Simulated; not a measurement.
# TePb (Fm-3m): phonons against volume, part 3 of 4

Wanted: mode Grüneisen parameters of TePb and a free-energy fit over volumes.

DFT LDA, scalar-relativistic, plane waves, PAW.

So far, highest frequency (cm⁻¹): step 6 (phonons, V/V0 1) 120.

In doubt: the program warns that the response may not be converged on this k-mesh (steps 8, 10, 12, 14, 16), which bears on the force constants and all frequencies.

## Step 8: Phonons, V/V0 1.015

The same q-mesh and k-mesh are kept at every volume, so that much of their error can cancel in the differences.

input.yaml

```yaml
crystal:
  lattice:
    - [0.0, 3.2057628759, 3.2057628759]
    - [3.2057628759, 0.0, 3.2057628759]
    - [3.2057628759, 3.2057628759, 0.0]
  atoms:
    - { symbol: Te, position: [0.5, 0.5, 0.5] }
    - { symbol: Pb, position: [0.0, 0.0, 0.0] }
kpoints:
  mp_grid: { grid: [12, 12, 12] }
hamiltonian:
  xc: lda
scf:
  occupations: { method: fixed }
output:
  eigenvalues: true
phonons:
  method: dfpt
  dielectric: true
  rigid_motions: translations
  qmesh: [4, 4, 4]
  temperatures: { t_max: 1000, t_step: 50 }
  qpath:
    path:
      - [[0.0, 0.0, 0.0], [0.5, 0.0, 0.5], [0.625, 0.25, 0.625]]
      - [[0.375, 0.375, 0.75], [0.0, 0.0, 0.0], [0.5, 0.5, 0.5], [0.5, 0.25, 0.75], [0.5, 0.0, 0.5]]
    npoints: 10
```

Run with:

```console
$ dft run input.yaml --threads 4 --pin off --max-ram 8192MiB --backend cpu --events-out ev --progress --plain --runs-dir out
```

Numbers of over 12 decimals in the logs are rounded to 6 here.

Output:

```text
[...]
Crystal: 2 atoms, lattice volume = 65.891 Å³
Basis set: ecut = 420 eV, 1243 PW (Γ), exchange–correlation on 64×64×64 points (8 copies of the dense FFT grid, shifted against one another)
Bands: 19, of which v1, the nominal top of the filled ones, is band 15 counted from 1 (14 counted from 0)
Symmetry: 48 space group operations
k-points: 163 of 1728 (irreducible under 8 space group operations, time reversal used)
[...]
optical modes at Γ + LO–TO along q̂ = [0.0000, 1.0000, 0.0000]:
      ω (cm⁻¹)  modes    IR ((D/Å)²/amu)
         40.30      2            21.2464
        111.23      1            10.6232
  optical modes at Γ + LO–TO along q̂ = [0.0000, 0.0000, 1.0000]:
      ω (cm⁻¹)  modes    IR ((D/Å)²/amu)
         40.30      2            21.2464
        111.23      1            10.6232
--- Phonons (arbitrary-q DFPT): 8 irreducible q on the 4×4×4 mesh ---
[...]
interpolated dispersion: 63 rows × 6 modes
[...]
[key lines of the parts left out:]
SCF converged after 8 iterations
Free energy (F): -18430.267144 eV
Fermi energy:    8.725790 eV
```

It took 7.4 min on 4 threads of Arm Neoverse V2, shared host; peak memory 4.7 GiB; 29 min of CPU time.

LO-TO term included. Phonon branches along the path, in cm⁻¹:

```csv
point,branch 1,branch 2,branch 3,branch 4,branch 5,branch 6
Γ,0,0,0,40,40,111
halfway,23,23,66,66,71,100
X,25,25,34,72,72,80
halfway,30,36,37,77,80,84
U,39,40,54,78,86,100
jump to K,39,40,54,78,86,100
halfway,29,49,68,76,94,112
Γ,0,0,0,40,40,111
halfway,39,39,57,90,90,117
L,57,57,91,98,98,107
halfway,45,49,72,90,95,104
W,34,34,66,78,78,98
halfway,30,37,45,77,79,90
X,25,25,34,72,72,80
```

The phonon branches as a text plot (rows in cm⁻¹):

```
    115 | ***                    ****    *******
    110 |*   **                 *    ****       *
    105 |                  *****                 ******
    100 |      *          *                   *** ***  ***
     95 |       *        *   ****            *   ******   ****
     91 |        *      *  **    *          *    **   **
     86 |         **   * **                     *  *   **     *
     81 |           ******   **   **       *   *    *    *  *****
     76 |             **  *******                    *    ******
     71 |      *  *****          *        *   *       **       **
     66 |    *****         *    * **         *          ****
     61 |   ***                     *
     56 |        *        *  **  *  *    *  *   *****       *
     51 |  **            *  *  **             **    **       *
     47 | *                *      ** *  *  * *       ***
     42 |*        **    ****     *    **               **
     37 |  *        ******* *             * *           ** ******
     32 |              **    ***  ***      *              ****
     27 |       *******         **       **                   ***
     22 |   ****                  ***
     17 | **                        **   *
     12 |                            *  *
      7 | *
      2 |*                            **
         Γ           X  U|K            Γ         L        W     X
```

No mode is imaginary beyond numerical noise at the solved wavevectors. The highest zone-centre mode (no LO–TO term) moved by -13.6 % for a volume change of +1.5 %.

## Step 9: A cell at another volume, V/V0 0.985

Symmetry fixes every atom, so a single point at the scaled cell gives the energy and pressure of this member.

The cell differs from the one that the last finished run ended in (a 4.534 → 4.489 Å, b 4.534 → 4.489 Å, c 4.534 → 4.489 Å).

input.yaml, the sections that differ from step 8:

```yaml
crystal:
  lattice:
    - [0.0, 3.1738626216, 3.1738626216]
    - [3.1738626216, 0.0, 3.1738626216]
    - [3.1738626216, 3.1738626216, 0.0]
  atoms:
    - { symbol: Te, position: [0.5, 0.5, 0.5] }
    - { symbol: Pb, position: [0.0, 0.0, 0.0] }
output:
  forces: true
  stress: true
  eigenvalues: true
# kpoints, hamiltonian, scf: as in step 8
# phonons: removed
```

Output:

```text
[...]
Crystal: 2 atoms, lattice volume = 63.943 Å³
Basis set: ecut = 420 eV, 1243 PW (Γ)
Bands: 19, of which v1, the nominal top of the filled ones, is band 15 counted from 1 (14 counted from 0)
Symmetry: 48 space group operations
[...]
k-points: 72 of 1728
[...]
--- Band table (eV; the first three rows and the last of 72) ---
  k-point 0: bands = [... 11 lower, 3.6328, 7.6916, 7.6916, 7.6916, 13.2860, 13.2860, 13.2860, 14.9625]
  k-point 1: bands = [... 11 lower, 3.3946, 7.7110, 7.7110, 7.8354, 12.8646, 12.9740, 12.9740, 14.8062]
  k-point 2: bands = [... 11 lower, 2.7948, 7.7709, 7.7709, 8.1577, 12.0523, 12.3022, 12.3022, 14.7533]
  k-point 71: bands = [... 11 lower, 0.9586, 5.0636, 5.0636, 8.8110, 10.7717, 14.4191, 14.4191, 16.1687]
[key lines of the parts left out:]
SCF converged after 6 iterations
Free energy (F): -18430.267014 eV
Fermi energy:    9.233255 eV
P = ⅓ Tr σ = 0.7621 GPa (7.621 kbar)
```

It took 1.2 s on 4 threads; peak memory 0.39 GiB; 4.1 s of CPU time.

The run ends at a pressure of 0.76 GPa.

## Step 10: Lattice dynamics at this volume, V/V0 0.985

Phonons at this volume give one point of F(V, T); meshes stay fixed along the series.

input.yaml, the sections that differ from step 9:

```yaml
output:
  eigenvalues: true
phonons:
  method: dfpt
  dielectric: true
  rigid_motions: translations
  qmesh: [4, 4, 4]
  temperatures: { t_max: 1000, t_step: 50 }
  qpath:
    path:
      - [[0.0, 0.0, 0.0], [0.5, 0.0, 0.5], [0.625, 0.25, 0.625]]
      - [[0.375, 0.375, 0.75], [0.0, 0.0, 0.0], [0.5, 0.5, 0.5], [0.5, 0.25, 0.75], [0.5, 0.0, 0.5]]
    npoints: 10
# crystal, kpoints, hamiltonian, scf: as in step 9
```

Output:

```text
[...]
Crystal: 2 atoms, lattice volume = 63.943 Å³
Basis set: ecut = 420 eV, 1243 PW (Γ), exchange–correlation on 64×64×64 points (8 copies of the dense FFT grid, shifted against one another)
Bands: 19, of which v1, the nominal top of the filled ones, is band 15 counted from 1 (14 counted from 0)
Symmetry: 48 space group operations
k-points: 163 of 1728 (irreducible under 8 space group operations, time reversal used)
[...]
optical modes at Γ + LO–TO along q̂ = [0.0000, 1.0000, 0.0000]:
      ω (cm⁻¹)  modes    IR ((D/Å)²/amu)
         52.51      2            21.8143
        116.13      1            10.9071
  optical modes at Γ + LO–TO along q̂ = [0.0000, 0.0000, 1.0000]:
      ω (cm⁻¹)  modes    IR ((D/Å)²/amu)
         52.51      2            21.8143
        116.13      1            10.9071
--- Phonons (arbitrary-q DFPT): 8 irreducible q on the 4×4×4 mesh ---
[...]
interpolated dispersion: 63 rows × 6 modes
[...]
[key lines of the parts left out:]
SCF converged after 8 iterations
Free energy (F): -18430.267015 eV
Fermi energy:    9.233226 eV
```

Elapsed: 6.6 min, on 4 threads; peak memory 4.6 GiB; 26 min of CPU time.

No mode is imaginary beyond numerical noise at the solved wavevectors. The highest zone-centre mode (no LO–TO term) moved by +12.6 % for a volume change of -1.5 %.

## Step 11: Single point at a scaled cell, V/V0 1.03

Symmetry fixes every atom, so a single point at the scaled cell gives the energy and pressure of this member.

input.yaml, the sections that differ from step 10:

```yaml
crystal:
  lattice:
    - [0.0, 3.221477651, 3.221477651]
    - [3.221477651, 0.0, 3.221477651]
    - [3.221477651, 3.221477651, 0.0]
  atoms:
    - { symbol: Te, position: [0.5, 0.5, 0.5] }
    - { symbol: Pb, position: [0.0, 0.0, 0.0] }
output:
  forces: true
  stress: true
  eigenvalues: true
# kpoints, hamiltonian, scf: as in step 10
# phonons: removed
```

Output:

```text
[...]
Crystal: 2 atoms, lattice volume = 66.864 Å³
Basis set: ecut = 420 eV, 1291 PW (Γ)
Bands: 19, of which v1, the nominal top of the filled ones, is band 15 counted from 1 (14 counted from 0)
Symmetry: 48 space group operations
[...]
k-points: 72 of 1728
[...]
--- Band table (eV; the first three rows and the last of 72) ---
  k-point 0: bands = [... 11 lower, 2.7816, 7.1319, 7.1319, 7.1319, 12.5027, 12.5027, 12.5027, 14.3264]
  k-point 1: bands = [... 11 lower, 2.5795, 7.1502, 7.1502, 7.2470, 12.1015, 12.2132, 12.2132, 14.1822]
  k-point 2: bands = [... 11 lower, 2.0574, 7.2065, 7.2065, 7.5149, 11.3187, 11.5806, 11.5806, 14.1271]
  k-point 71: bands = [... 11 lower, 0.3973, 4.6525, 4.6525, 8.1424, 10.0826, 13.6887, 13.6887, 15.3106]
[key lines of the parts left out:]
SCF converged after 6 iterations
Free energy (F): -18430.260897 eV
Fermi energy:    8.484409 eV
P = ⅓ Tr σ = -1.3469 GPa (-13.469 kbar)
```

Wall time 1.2 s (4 threads); peak memory 0.39 GiB; 4 s of CPU time.

The run ends at a pressure of -1.35 GPa.

## Step 12: Phonons, V/V0 1.03

Phonons at this volume give one point of F(V, T); meshes stay fixed along the series.

input.yaml, the sections that differ from step 11:

```yaml
output:
  eigenvalues: true
phonons:
  method: dfpt
  dielectric: true
  rigid_motions: translations
  qmesh: [4, 4, 4]
  temperatures: { t_max: 1000, t_step: 50 }
  qpath:
    path:
      - [[0.0, 0.0, 0.0], [0.5, 0.0, 0.5], [0.625, 0.25, 0.625]]
      - [[0.375, 0.375, 0.75], [0.0, 0.0, 0.0], [0.5, 0.5, 0.5], [0.5, 0.25, 0.75], [0.5, 0.0, 0.5]]
    npoints: 10
# crystal, kpoints, hamiltonian, scf: as in step 11
```

Output:

```text
[...]
Crystal: 2 atoms, lattice volume = 66.864 Å³
Basis set: ecut = 420 eV, 1291 PW (Γ), exchange–correlation on 64×64×64 points (8 copies of the dense FFT grid, shifted against one another)
Bands: 19, of which v1, the nominal top of the filled ones, is band 15 counted from 1 (14 counted from 0)
Symmetry: 48 space group operations
k-points: 163 of 1728 (irreducible under 8 space group operations, time reversal used)
[...]
optical modes at Γ + LO–TO along q̂ = [0.0000, 1.0000, 0.0000]:
      ω (cm⁻¹)  modes    IR ((D/Å)²/amu)
         33.16      2            21.0074
        108.85      1            10.5037
  optical modes at Γ + LO–TO along q̂ = [0.0000, 0.0000, 1.0000]:
      ω (cm⁻¹)  modes    IR ((D/Å)²/amu)
         33.16      2            21.0074
        108.85      1            10.5037
--- Phonons (arbitrary-q DFPT): 8 irreducible q on the 4×4×4 mesh ---
[...]
interpolated dispersion: 63 rows × 6 modes
[...]
[key lines of the parts left out:]
SCF converged after 8 iterations
Free energy (F): -18430.260898 eV
Fermi energy:    8.484380 eV
```

Wall time 7.1 min (4 threads); peak memory 4.8 GiB; 28 min of CPU time.

No mode is imaginary beyond numerical noise at the solved wavevectors. The highest zone-centre mode (no LO–TO term) moved by -28.9 % for a volume change of +3.0 %.

## Step 13: A cell at another volume, V/V0 0.97

Symmetry fixes every atom, so a single point at the scaled cell gives the energy and pressure of this member.

The cell differs from the one that the last finished run ended in (a 4.556 → 4.466 Å, b 4.556 → 4.466 Å, c 4.556 → 4.466 Å).

input.yaml, the sections that differ from step 12:

```yaml
crystal:
  lattice:
    - [0.0, 3.1576691633, 3.1576691633]
    - [3.1576691633, 0.0, 3.1576691633]
    - [3.1576691633, 3.1576691633, 0.0]
  atoms:
    - { symbol: Te, position: [0.5, 0.5, 0.5] }
    - { symbol: Pb, position: [0.0, 0.0, 0.0] }
output:
  forces: true
  stress: true
  eigenvalues: true
# kpoints, hamiltonian, scf: as in step 12
# phonons: removed
```

Output:

```text
[...]
Crystal: 2 atoms, lattice volume = 62.969 Å³
Basis set: ecut = 420 eV, 1243 PW (Γ)
Bands: 19, of which v1, the nominal top of the filled ones, is band 15 counted from 1 (14 counted from 0)
Symmetry: 48 space group operations
[...]
k-points: 72 of 1728
[...]
--- Band table (eV; the first three rows and the last of 72) ---
  k-point 0: bands = [... 11 lower, 3.9350, 7.8900, 7.8900, 7.8900, 13.5616, 13.5616, 13.5616, 15.1878]
  k-point 1: bands = [... 11 lower, 3.6827, 7.9098, 7.9098, 8.0453, 13.1329, 13.2418, 13.2418, 15.0267]
  k-point 2: bands = [... 11 lower, 3.0538, 7.9711, 7.9711, 8.3882, 12.3104, 12.5563, 12.5563, 14.9746]
  k-point 71: bands = [... 11 lower, 1.1549, 5.2093, 5.2093, 9.0492, 11.0155, 14.6711, 14.6711, 16.4777]
[key lines of the parts left out:]
SCF converged after 6 iterations
Free energy (F): -18430.259900 eV
Fermi energy:    9.500007 eV
P = ⅓ Tr σ = 1.5902 GPa (15.902 kbar)
```

The job ended after 1.1 s (4 threads; peak memory 0.38 GiB; 3.9 s of CPU time).

The run ends at a pressure of 1.59 GPa.

## Step 14: Lattice dynamics at this volume, V/V0 0.97

The same q-mesh and k-mesh are kept at every volume, so that much of their error can cancel in the differences.

input.yaml, the sections that differ from step 13:

```yaml
output:
  eigenvalues: true
phonons:
  method: dfpt
  dielectric: true
  rigid_motions: translations
  qmesh: [4, 4, 4]
  temperatures: { t_max: 1000, t_step: 50 }
  qpath:
    path:
      - [[0.0, 0.0, 0.0], [0.5, 0.0, 0.5], [0.625, 0.25, 0.625]]
      - [[0.375, 0.375, 0.75], [0.0, 0.0, 0.0], [0.5, 0.5, 0.5], [0.5, 0.25, 0.75], [0.5, 0.0, 0.5]]
    npoints: 10
# crystal, kpoints, hamiltonian, scf: as in step 13
```

Output:

```text
[...]
Crystal: 2 atoms, lattice volume = 62.969 Å³
Basis set: ecut = 420 eV, 1243 PW (Γ), exchange–correlation on 60×60×60 points (8 copies of the dense FFT grid, shifted against one another)
Bands: 19, of which v1, the nominal top of the filled ones, is band 15 counted from 1 (14 counted from 0)
Symmetry: 48 space group operations
k-points: 163 of 1728 (irreducible under 8 space group operations, time reversal used)
[...]
optical modes at Γ + LO–TO along q̂ = [0.0000, 1.0000, 0.0000]:
      ω (cm⁻¹)  modes    IR ((D/Å)²/amu)
         58.05      2            22.1503
        118.64      1            11.0751
  optical modes at Γ + LO–TO along q̂ = [0.0000, 0.0000, 1.0000]:
      ω (cm⁻¹)  modes    IR ((D/Å)²/amu)
         58.05      2            22.1503
        118.64      1            11.0751
--- Phonons (arbitrary-q DFPT): 8 irreducible q on the 4×4×4 mesh ---
[...]
interpolated dispersion: 63 rows × 6 modes
[...]
[key lines of the parts left out:]
SCF converged after 8 iterations
Free energy (F): -18430.259901 eV
Fermi energy:    9.499961 eV
```

Elapsed: 6.7 min, on 4 threads; peak memory 4.6 GiB; 26 min of CPU time.

No mode is imaginary beyond numerical noise at the solved wavevectors. The highest zone-centre mode (no LO–TO term) moved by +24.4 % for a volume change of -3.0 %.

## Step 15: Single point at a scaled cell, V/V0 1.05

Symmetry fixes every atom, so a single point at the scaled cell gives the energy and pressure of this member.

The cell differs from the one that the last finished run ended in (a 4.466 → 4.585 Å, b 4.466 → 4.585 Å, c 4.466 → 4.585 Å).

input.yaml, the sections that differ from step 14:

```yaml
crystal:
  lattice:
    - [0.0, 3.2421951184, 3.2421951184]
    - [3.2421951184, 0.0, 3.2421951184]
    - [3.2421951184, 3.2421951184, 0.0]
  atoms:
    - { symbol: Te, position: [0.5, 0.5, 0.5] }
    - { symbol: Pb, position: [0.0, 0.0, 0.0] }
output:
  forces: true
  stress: true
  eigenvalues: true
# kpoints, hamiltonian, scf: as in step 14
# phonons: removed
```

Output:

```text
[...]
Crystal: 2 atoms, lattice volume = 68.163 Å³
Basis set: ecut = 420 eV, 1363 PW (Γ)
Bands: 19, of which v1, the nominal top of the filled ones, is band 15 counted from 1 (14 counted from 0)
Symmetry: 48 space group operations
[...]
k-points: 72 of 1728
[...]
--- Band table (eV; the first three rows and the last of 72) ---
  k-point 0: bands = [... 11 lower, 2.4278, 6.8989, 6.8989, 6.8989, 12.1741, 12.1741, 12.1741, 14.0612]
  k-point 1: bands = [... 11 lower, 2.2393, 6.9167, 6.9167, 7.0034, 11.7811, 11.8941, 11.8941, 13.9218]
  k-point 2: bands = [... 11 lower, 1.7477, 6.9716, 6.9716, 7.2504, 11.0110, 11.2781, 11.2781, 13.8656]
  k-point 71: bands = [... 11 lower, 0.1603, 4.4812, 4.4812, 7.8655, 9.7950, 13.3750, 13.3750, 14.9604]
[key lines of the parts left out:]
SCF converged after 6 iterations
Free energy (F): -18430.246756 eV
Fermi energy:    8.174539 eV
P = ⅓ Tr σ = -2.1284 GPa (-21.284 kbar)
```

Wall time 1.3 s (4 threads); peak memory 0.4 GiB; 4.7 s of CPU time.

The run ends at a pressure of -2.13 GPa.

## Step 16: Phonons, V/V0 1.05

Phonons at this volume give one point of F(V, T); meshes stay fixed along the series.

input.yaml, the sections that differ from step 15:

```yaml
output:
  eigenvalues: true
phonons:
  method: dfpt
  dielectric: true
  rigid_motions: translations
  qmesh: [4, 4, 4]
  temperatures: { t_max: 1000, t_step: 50 }
  qpath:
    path:
      - [[0.0, 0.0, 0.0], [0.5, 0.0, 0.5], [0.625, 0.25, 0.625]]
      - [[0.375, 0.375, 0.75], [0.0, 0.0, 0.0], [0.5, 0.5, 0.5], [0.5, 0.25, 0.75], [0.5, 0.0, 0.5]]
    npoints: 10
# crystal, kpoints, hamiltonian, scf: as in step 15
```

Output:

```text
[...]
Crystal: 2 atoms, lattice volume = 68.163 Å³
Basis set: ecut = 420 eV, 1363 PW (Γ), exchange–correlation on 64×64×64 points (8 copies of the dense FFT grid, shifted against one another)
Bands: 19, of which v1, the nominal top of the filled ones, is band 15 counted from 1 (14 counted from 0)
Symmetry: 48 space group operations
k-points: 163 of 1728 (irreducible under 8 space group operations, time reversal used)
[...]
optical modes at Γ + LO–TO along q̂ = [0.0000, 1.0000, 0.0000]:
      ω (cm⁻¹)  modes    IR ((D/Å)²/amu)
         21.00      2            20.7295
        105.75      1            10.3647
  optical modes at Γ + LO–TO along q̂ = [0.0000, 0.0000, 1.0000]:
      ω (cm⁻¹)  modes    IR ((D/Å)²/amu)
         21.00      2            20.7295
        105.75      1            10.3647
--- Phonons (arbitrary-q DFPT): 8 irreducible q on the 4×4×4 mesh ---
[...]
interpolated dispersion: 63 rows × 6 modes
[...]
[key lines of the parts left out:]
SCF converged after 8 iterations
Free energy (F): -18430.246756 eV
Fermi energy:    8.174502 eV
```

Run time: 8.1 min. Hardware: 4 threads; peak memory 4.8 GiB; 32 min of CPU time.

No mode is imaginary beyond numerical noise at the solved wavevectors. The highest zone-centre mode (no LO–TO term) moved by -55.0 % for a volume change of +5.0 %.

(Continued in part 4 of 4.)

[Logs are printed without paths, hosts, clocks, repeated set-up lines and the standing remarks that a program may print on its own settings, such as how far it seeks lower states.]

[Hosts, paths, dates, database ids (printed as entryN), source tags and the programs' standing remarks are cut or masked in the printed files.]

[A step with changed settings may run another functional than the one named; its input shows which.]

[Pressures of single members of a volume series are the stress at the run's cutoff; with an incomplete basis they can lie off −dE/dV of the same runs, and they are not shown converged.]
